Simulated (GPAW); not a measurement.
# B K-edge XANES of BP (P6_3mc), part 3 of 4

How does the B K edge of BP (P6_3mc) move when the bonds are compressed or stretched?

GPAW 26.7.0; X-ray absorption from dipole matrix elements to empty bands, plane-wave PAW LDA.

So far. Step 4 (Spectrum with FCH, B atom 3): The hole costs E(hole) − E(ground) = 182.55 eV, and the lowest empty level of the hole cell on the spectrum's mesh lies at 9.39 eV, which puts the zero at 191.94 eV. One term is added: -5.56 eV, since the hole is spin-paired here and a spin-polarised one costs that much less in the free atom (computed apart). The photon energy is then 186.38 eV.

## (7) Reference energy of the supercell

Level of this step: plane-wave PAW DFT, LDA, self-consistent field (GPAW).

The cell changes for the next run, so it gets a reference energy of its own.

The cell differs from the one that the last finished run ended in (a 5.410 → 5.467 Å, b 5.410 → 5.467 Å, c 6.050 → 6.114 Å).

Contents of scf.py:

```python
import numpy as np
from ase import Atoms
from ase.parallel import parprint, paropen
from gpaw import GPAW, PW, FermiDirac, Mixer, MixerDif, setup_paths
from gpaw.test import gen
setup_paths.insert(0, '.')
gen('B', name='nch1s', xcname='LDA', corehole=(1, 0, 0), write_xml=True)
from gpaw.mpi import world
world.barrier()

atoms = Atoms('P6B6',
    cell=[[4.73416234, 2.7332699, 0],
     [4.73416234, -2.7332699, 0],
     [-3.15610823, 0, -5.23663479]],
    scaled_positions=[[0.20846911, 0.54180245, 0.62540734],
     [0.54180245, 0.87513578, 0.62540734],
     [0.87513578, 0.20846911, 0.62540734],
     [0.04180245, 0.70846911, 0.12540734],
     [0.37513578, 0.04180245, 0.12540734],
     [0.70846911, 0.37513578, 0.12540734],
     [0.33319755, 0.66653089, 0.99959266],
     [0.66653089, 0.99986422, 0.99959266],
     [0.99986422, 0.33319755, 0.99959266],
     [0.16653089, 0.83319755, 0.49959266],
     [0.49986422, 0.16653089, 0.49959266],
     [0.83319755, 0.49986422, 0.49959266]],
    pbc=True)
atoms.calc = calc = GPAW(legacy_gpaw=True, mode=PW(430, force_complex_dtype=True), xc='LDA', setups={6: 'nch1s'},
    kpts={'size': (4, 4, 4), 'gamma': True}, occupations=FermiDirac(0.02),
    charge=0, mixer=Mixer(0.1, 5, 50), maxiter=150,
    convergence={'density': 0.0001, 'eigenstates': 1e-6}, txt='scf.txt')
energy = atoms.get_potential_energy() + calc.get_reference_energy()
ef = calc.get_fermi_level()
out = dict(energy=energy, fermi=ef, forces=atoms.get_forces().tolist())
parprint(f'all-electron energy {energy:.4f} eV, Fermi level {ef:.4f} eV')
ev = np.array([[calc.get_eigenvalues(k, s) for k in range(len(calc.get_ibz_k_points()))] for s in range(calc.get_number_of_spins())])
out['homo'], out['lumo'], out['counts'] = ev[ev < ef].max(), ev[ev > ef].min(), sorted(set((ev < ef).sum((0, 2)).tolist()))
out['filled'] = (ev[:, 0] < ef).sum(1).tolist()
import json
with paropen('out.json', 'w') as f:
    json.dump(out, f)
```

Run with:

```bash
$ OMP_NUM_THREADS=1 mpirun -n 4 gpaw python scf.py
```

Numbers of over 12 decimals in the logs are rounded to 6 here.

Log:

```text
Input parameters:
  convergence: {density: 0.0001,
                eigenstates: 1e-06}
  kpts: {gamma: True,
         size: (4, 4, 4)}
  maxiter: 150
  mixer: {backend: pulay,
          beta: 0.1,
          method: separate,
          nmaxold: 5,
          weight: 50}
  mode: {ecut: 430.0,
         force_complex_dtype: True,
         name: pw}
  occupations: {fixmagmom: False,
                name: fermi-dirac,
[...]
--------------------------------
2s(2) :    -0.344821     1.005361
*s    :     0.655179
2p(1) :    -0.136481     0.982498
*p    :     0.863519
*d    :     0.000000
--------------------------------

Diagonalizing with gridspacing h=0.050

state   all-electron     PAW
-------------------------------
2s:      -0.344821    -0.345234
2p:      -0.136481    -0.136840
*d:                    0.041809
*f:                    0.072211
-------------------------------
all-electron energy -59697.3162 eV, Fermi level 9.2867 eV
[key lines of the parts left out:]
Converged after 17 iterations.
Dipole moment: (3.834385, 0.000001, 11.998300) |e|*Ang
Free energy:    -85.995686
Fermi level: 9.28672
```

The job ended after 17 s (4 MPI ranks of AMD EPYC 9R14 (Zen 4), shared host; peak memory 0.24 GiB; 69 s of CPU time).

Reference energy: -59697.316 eV with the cores included.

## (8) Spectrum with FCH, B atom 3

Shorter bonds are expected to push antibonding states and scattering resonances up, and longer ones down; the cell is scaled to test that.

Changed against the first core-hole run: volume scale from 1 to 0.97.

Contents of xas.py:

```python
import numpy as np
from ase import Atoms
from ase.parallel import parprint, paropen
from gpaw import GPAW, PW, FermiDirac, Mixer, MixerDif, setup_paths
from gpaw.test import gen
setup_paths.insert(0, '.')
gen('B', name='fch1s', xcname='LDA', corehole=(1, 0, 1), write_xml=True)
from gpaw.mpi import world
world.barrier()

atoms = Atoms('P6B6',
    cell=[[4.73416234, 2.7332699, 0],
     [4.73416234, -2.7332699, 0],
     [-3.15610823, 0, -5.23663479]],
    scaled_positions=[[0.20846911, 0.54180245, 0.62540734],
     [0.54180245, 0.87513578, 0.62540734],
     [0.87513578, 0.20846911, 0.62540734],
     [0.04180245, 0.70846911, 0.12540734],
     [0.37513578, 0.04180245, 0.12540734],
     [0.70846911, 0.37513578, 0.12540734],
     [0.33319755, 0.66653089, 0.99959266],
     [0.66653089, 0.99986422, 0.99959266],
     [0.99986422, 0.33319755, 0.99959266],
     [0.16653089, 0.83319755, 0.49959266],
     [0.49986422, 0.16653089, 0.49959266],
     [0.83319755, 0.49986422, 0.49959266]],
    pbc=True)
atoms.calc = calc = GPAW(legacy_gpaw=True, mode=PW(430, force_complex_dtype=True), xc='LDA', setups={6: 'fch1s'},
    kpts={'size': (4, 4, 4), 'gamma': True}, occupations=FermiDirac(0.02),
    charge=0, mixer=Mixer(0.1, 5, 50), maxiter=150,
    convergence={'density': 0.0001, 'eigenstates': 1e-6}, txt='scf.txt')
energy = atoms.get_potential_energy() + calc.get_reference_energy()
ef = calc.get_fermi_level()
out = dict(energy=energy, fermi=ef, forces=atoms.get_forces().tolist())
parprint(f'all-electron energy {energy:.4f} eV, Fermi level {ef:.4f} eV')
ev = np.array([[calc.get_eigenvalues(k, s) for k in range(len(calc.get_ibz_k_points()))] for s in range(calc.get_number_of_spins())])
out['homo'], out['lumo'], out['counts'] = ev[ev < ef].max(), ev[ev > ef].min(), sorted(set((ev < ef).sum((0, 2)).tolist()))
out['filled'] = (ev[:, 0] < ef).sum(1).tolist()

from ase.units import Ha
from gpaw.xas import dipole_matrix_elements
nb = int(calc.get_number_of_electrons() / 2) + 84
top, nb = nb, nb + 8 + nb // 12
nscf = calc.fixed_density(kpts={'size': (5, 5, 5), 'gamma': True}, nbands=nb,
    convergence={'bands': top, 'eigenstates': 5e-3}, maxiter=60, txt='nscf.txt')
cell = atoms.cell.array
ops = [cell.T @ U.T @ np.linalg.inv(cell.T) for U in nscf.wfs.kd.symmetry.op_scc]
filled = [24]  # bands filled in the ground state, by spin
E = np.arange(-6, 34, 0.1)
fwhm = np.interp(E, [4, 25], [0.9, 3.5])
Y, X, zero, highest = 0, 0, 1e9, 1e9
for spin in range(nscf.get_number_of_spins()):
    wfs = nscf.wfs
    mine = wfs.bd.get_slice()  # this rank's bands
    A = dipole_matrix_elements(wfs.setups[6])
    eps = np.zeros((wfs.kd.nibzkpts, nb))
    d = np.zeros((3, A.shape[1], wfs.kd.nibzkpts, nb), complex)
    for kpt in wfs.kpt_u:
        if kpt.s == spin and 6 in kpt.P_ani:
            eps[kpt.k, mine] = kpt.eps_n * Ha
            d[:, :, kpt.k, mine] = (kpt.weight * wfs.nspins / 2) ** 0.5 * np.inner(A, kpt.P_ani[6])
    world.sum(eps)
    world.sum(d)
    T = np.einsum('amkn,bmkn->abkn', d, d.conj()).real
    T = sum(np.einsum('ai,ijkn,bj->abkn', R, T, R) for R in ops) / len(ops)
    empty = np.ones_like(eps, bool) & (np.arange(nb) >= filled[spin])
    zero, highest = min(zero, eps[empty].min()), min(highest, eps[:, top - 1].min())
    lines = [(eps, T, empty)] if spin == 0 else lines + [(eps, T, empty)]
for eps, T, empty in lines:
    f = np.einsum('aakn->akn', T).reshape(3, -1)
    x = eps.ravel() - zero
    w = np.interp(x, E, fwhm) / 2.35482
    g = np.exp(-0.5 * ((E[:, None] - x) / w) ** 2) / (w * (2 * np.pi) ** 0.5)
    Y = Y + (f * empty.ravel()) @ g.T
    X = X + (f * ~empty.ravel()) @ g.T
out.update(E=E.round(2).tolist(), xas=Y.tolist(), xes=X.tolist(), zero=zero, valid=highest - zero, nk=len(eps), nb=nb)
for i in range(0, len(E), 10):
    parprint(f'{E[i]:7.2f}', *(f'{v:10.3e}' for v in Y[:, i]))
import json
with paropen('out.json', 'w') as f:
    json.dump(out, f)
```

Run with:

```bash
$ OMP_NUM_THREADS=1 mpirun -n 4 gpaw python xas.py
```

Log:

```text
Input parameters:
  convergence: {density: 0.0001,
                eigenstates: 1e-06}
  kpts: {gamma: True,
         size: (4, 4, 4)}
  maxiter: 150
  mixer: {backend: pulay,
          beta: 0.1,
          method: separate,
          nmaxold: 5,
          weight: 50}
  mode: {ecut: 430.0,
         force_complex_dtype: True,
         name: pw}
  occupations: {fixmagmom: False,
                name: fermi-dirac,
[...]
*p    :     0.346334
*d    :     0.000000
--------------------------------

Diagonalizing with gridspacing h=0.050

state   all-electron     PAW
-------------------------------
2s:      -0.864526    -0.865247
2p:      -0.653666    -0.654690
*d:                   -0.075592
*f:                   -0.015154
-------------------------------
all-electron energy -59515.2695 eV, Fermi level 8.9864 eV
[...]
32.00  2.429e-04  2.421e-04  2.149e-04
  33.00  1.935e-04  1.929e-04  1.696e-04
[key lines of the parts left out:]
Converged after 18 iterations.
Dipole moment: (4.038079, -0.120013, 12.313545) |e|*Ang
Free energy:   -108.802853
Fermi level: 8.98640
```

Wall time 59 s (4 MPI ranks); peak memory 0.41 GiB.

```
E (eV)  first run  this run
  -2.0       0.00      0.00
  -1.0       0.00      0.00
   0.0       0.21      0.14
   1.0       1.44      1.22
   2.0       1.69      1.63
   3.0       1.58      1.49
   4.0       1.36      1.43
   5.0       1.13      1.13
   6.0       1.10      1.03
   7.0       1.38      1.32
   8.0       1.34      1.38
   9.0       1.28      1.34
  10.0       1.01      1.14
  11.0       0.87      0.92
  12.0       0.82      0.88
  13.0       0.67      0.74
  14.0       0.63      0.63
  15.0       0.68      0.66
  16.0       0.67      0.69
  17.0       0.64      0.67
  18.0       0.60      0.63
  19.0       0.60      0.61
  20.0       0.61      0.61
  21.0       0.59      0.60
  22.0       0.51      0.56
  23.0       0.44      0.48
  24.0       0.42      0.43
  25.0       0.45      0.43
  26.0       0.51      0.48
```

Against the first run the r.m.s. difference is 7 %. The highest intensity below 16 eV goes from 1.6 eV (1.73) to 1.8 eV (1.64).

The photon energy of the zero moves by -0.22 eV.

## (9) Supercell without a hole, the energy reference

The cell changes for the next run, so it gets a reference energy of its own.

The cell differs from the one that the last finished run ended in (a 5.467 → 5.577 Å, b 5.467 → 5.577 Å, c 6.114 → 6.238 Å).

scf.py, as its differences from that of step 7:

```diff
@@ -11,5 +11,5 @@
 atoms = Atoms('P6B6',
-    cell=[[4.73416234, 2.7332699, 0],
-     [4.73416234, -2.7332699, 0],
-     [-3.15610823, 0, -5.23663479]],
+    cell=[[4.82982776, 2.78850236, 0],
+     [4.82982776, -2.78850236, 0],
+     [-3.21988517, 0, -5.3424539]],
     scaled_positions=[[0.20846911, 0.54180245, 0.62540734],
```

Run with:

```bash
$ OMP_NUM_THREADS=1 mpirun -n 4 gpaw python scf.py
```

Log:

```text
Input parameters:
  convergence: {density: 0.0001,
                eigenstates: 1e-06}
  kpts: {gamma: True,
         size: (4, 4, 4)}
  maxiter: 150
  mixer: {backend: pulay,
          beta: 0.1,
          method: separate,
          nmaxold: 5,
          weight: 50}
  mode: {ecut: 430.0,
         force_complex_dtype: True,
         name: pw}
  occupations: {fixmagmom: False,
                name: fermi-dirac,
[...]
--------------------------------
2s(2) :    -0.344821     1.005361
*s    :     0.655179
2p(1) :    -0.136481     0.982498
*p    :     0.863519
*d    :     0.000000
--------------------------------

Diagonalizing with gridspacing h=0.050

state   all-electron     PAW
-------------------------------
2s:      -0.344821    -0.345234
2p:      -0.136481    -0.136840
*d:                    0.041809
*f:                    0.072211
-------------------------------
all-electron energy -59697.0978 eV, Fermi level 8.5636 eV
[key lines of the parts left out:]
Converged after 16 iterations.
Dipole moment: (3.481955, 0.000001, 11.903349) |e|*Ang
Free energy:    -85.777298
Fermi level: 8.56358
```

The job ended after 16 s (4 MPI ranks; peak memory 0.25 GiB; 64 s of CPU time).

Reference energy: -59697.098 eV with the cores included.

## (10) Spectrum with FCH, B atom 3

Shorter bonds are expected to push antibonding states and scattering resonances up, and longer ones down; the cell is scaled to test that.

Changed against the first core-hole run: volume scale from 1 to 1.03.

xas.py, as its differences from that of step 8:

```diff
@@ -11,5 +11,5 @@
 atoms = Atoms('P6B6',
-    cell=[[4.73416234, 2.7332699, 0],
-     [4.73416234, -2.7332699, 0],
-     [-3.15610823, 0, -5.23663479]],
+    cell=[[4.82982776, 2.78850236, 0],
+     [4.82982776, -2.78850236, 0],
+     [-3.21988517, 0, -5.3424539]],
     scaled_positions=[[0.20846911, 0.54180245, 0.62540734],
@@ -41,3 +41,3 @@
 from gpaw.xas import dipole_matrix_elements
-nb = int(calc.get_number_of_electrons() / 2) + 84
+nb = int(calc.get_number_of_electrons() / 2) + 89
 top, nb = nb, nb + 8 + nb // 12
```

Run with:

```bash
$ OMP_NUM_THREADS=1 mpirun -n 4 gpaw python xas.py
```

Log:

```text
Input parameters:
  convergence: {density: 0.0001,
                eigenstates: 1e-06}
  kpts: {gamma: True,
         size: (4, 4, 4)}
  maxiter: 150
  mixer: {backend: pulay,
          beta: 0.1,
          method: separate,
          nmaxold: 5,
          weight: 50}
  mode: {ecut: 430.0,
         force_complex_dtype: True,
         name: pw}
  occupations: {fixmagmom: False,
                name: fermi-dirac,
[...]
*p    :     0.346334
*d    :     0.000000
--------------------------------

Diagonalizing with gridspacing h=0.050

state   all-electron     PAW
-------------------------------
2s:      -0.864526    -0.865247
2p:      -0.653666    -0.654690
*d:                   -0.075592
*f:                   -0.015154
-------------------------------
all-electron energy -59514.0676 eV, Fermi level 8.2059 eV
[...]
32.00  2.229e-04  2.249e-04  1.965e-04
  33.00  1.953e-04  1.992e-04  1.758e-04
[key lines of the parts left out:]
Converged after 17 iterations.
Dipole moment: (3.702284, -0.115123, 12.245561) |e|*Ang
Free energy:   -107.600963
Fermi level: 8.20585
```

Elapsed: 61 s, on 4 MPI ranks; peak memory 0.43 GiB; 4.1 min of CPU time.

```
E (eV)  first run  this run
  -2.0       0.00      0.00
  -1.0       0.00      0.00
   0.0       0.21      0.28
   1.0       1.44      1.61
   2.0       1.69      1.74
   3.0       1.58      1.66
   4.0       1.36      1.31
   5.0       1.13      1.12
   6.0       1.10      1.19
   7.0       1.38      1.38
   8.0       1.34      1.30
   9.0       1.28      1.20
  10.0       1.01      0.92
  11.0       0.87      0.84
  12.0       0.82      0.76
  13.0       0.67      0.64
  14.0       0.63      0.65
  15.0       0.68      0.68
  16.0       0.67      0.65
  17.0       0.64      0.61
  18.0       0.60      0.59
  19.0       0.60      0.61
  20.0       0.61      0.61
  21.0       0.59      0.56
  22.0       0.51      0.47
  23.0       0.44      0.42
  24.0       0.42      0.43
  25.0       0.45      0.48
  26.0       0.51      0.53
```

Against the first run the r.m.s. difference is 6 %. The highest intensity below 16 eV goes from 1.6 eV (1.73) to 1.5 eV (1.82).

The photon energy of the zero moves by +0.17 eV.

## (11) Supercell without a hole, the energy reference

The cell changes for the next run, so it gets a reference energy of its own.

The cell differs from the one that the last finished run ended in (a 5.577 → 5.631 Å, b 5.577 → 5.631 Å, c 6.238 → 6.298 Å).

scf.py, as its differences from that of step 9:

```diff
@@ -11,5 +11,5 @@
 atoms = Atoms('P6B6',
-    cell=[[4.82982776, 2.78850236, 0],
-     [4.82982776, -2.78850236, 0],
-     [-3.21988517, 0, -5.3424539]],
+    cell=[[4.87627126, 2.81531652, 0],
+     [4.87627126, -2.81531652, 0],
+     [-3.2508475, 0, -5.3938268]],
     scaled_positions=[[0.20846911, 0.54180245, 0.62540734],
```

Run with:

```bash
$ OMP_NUM_THREADS=1 mpirun -n 4 gpaw python scf.py
```

Log:

```text
Input parameters:
  convergence: {density: 0.0001,
                eigenstates: 1e-06}
  kpts: {gamma: True,
         size: (4, 4, 4)}
  maxiter: 150
  mixer: {backend: pulay,
          beta: 0.1,
          method: separate,
          nmaxold: 5,
          weight: 50}
  mode: {ecut: 430.0,
         force_complex_dtype: True,
         name: pw}
  occupations: {fixmagmom: False,
                name: fermi-dirac,
[...]
--------------------------------
2s(2) :    -0.344821     1.005361
*s    :     0.655179
2p(1) :    -0.136481     0.982498
*p    :     0.863519
*d    :     0.000000
--------------------------------

Diagonalizing with gridspacing h=0.050

state   all-electron     PAW
-------------------------------
2s:      -0.344821    -0.345234
2p:      -0.136481    -0.136840
*d:                    0.041809
*f:                    0.072211
-------------------------------
all-electron energy -59696.8179 eV, Fermi level 8.1762 eV
[key lines of the parts left out:]
Converged after 16 iterations.
Dipole moment: (3.305115, 0.000004, 11.853570) |e|*Ang
Free energy:    -85.497308
Fermi level: 8.17621
```

Run time: 16 s. Hardware: 4 MPI ranks; peak memory 0.25 GiB; 62 s of CPU time.

Reference energy: -59696.818 eV with the cores included.

(Continued in part 4 of 4.)

[Banner, clock and machine lines of the logs are left out without a mark of their own.]

[Logs are printed without paths, hosts, clocks, repeated set-up lines and the standing remarks that a program may print on its own settings, such as how far it seeks lower states.]

[Hosts, paths, dates, database ids (printed as entryN), source tags and the programs' standing remarks are cut or masked in the printed files.]

[Lists of maxima count a maximum above −3 eV only where it reaches 4 % of the highest in the window and stands out from its surroundings by 2 % of it (1.5 % where it reaches 55 %); shoulders and weaker maxima are passed over, and of the rest the first, up to two pre-edge ones and the few strongest are named.]
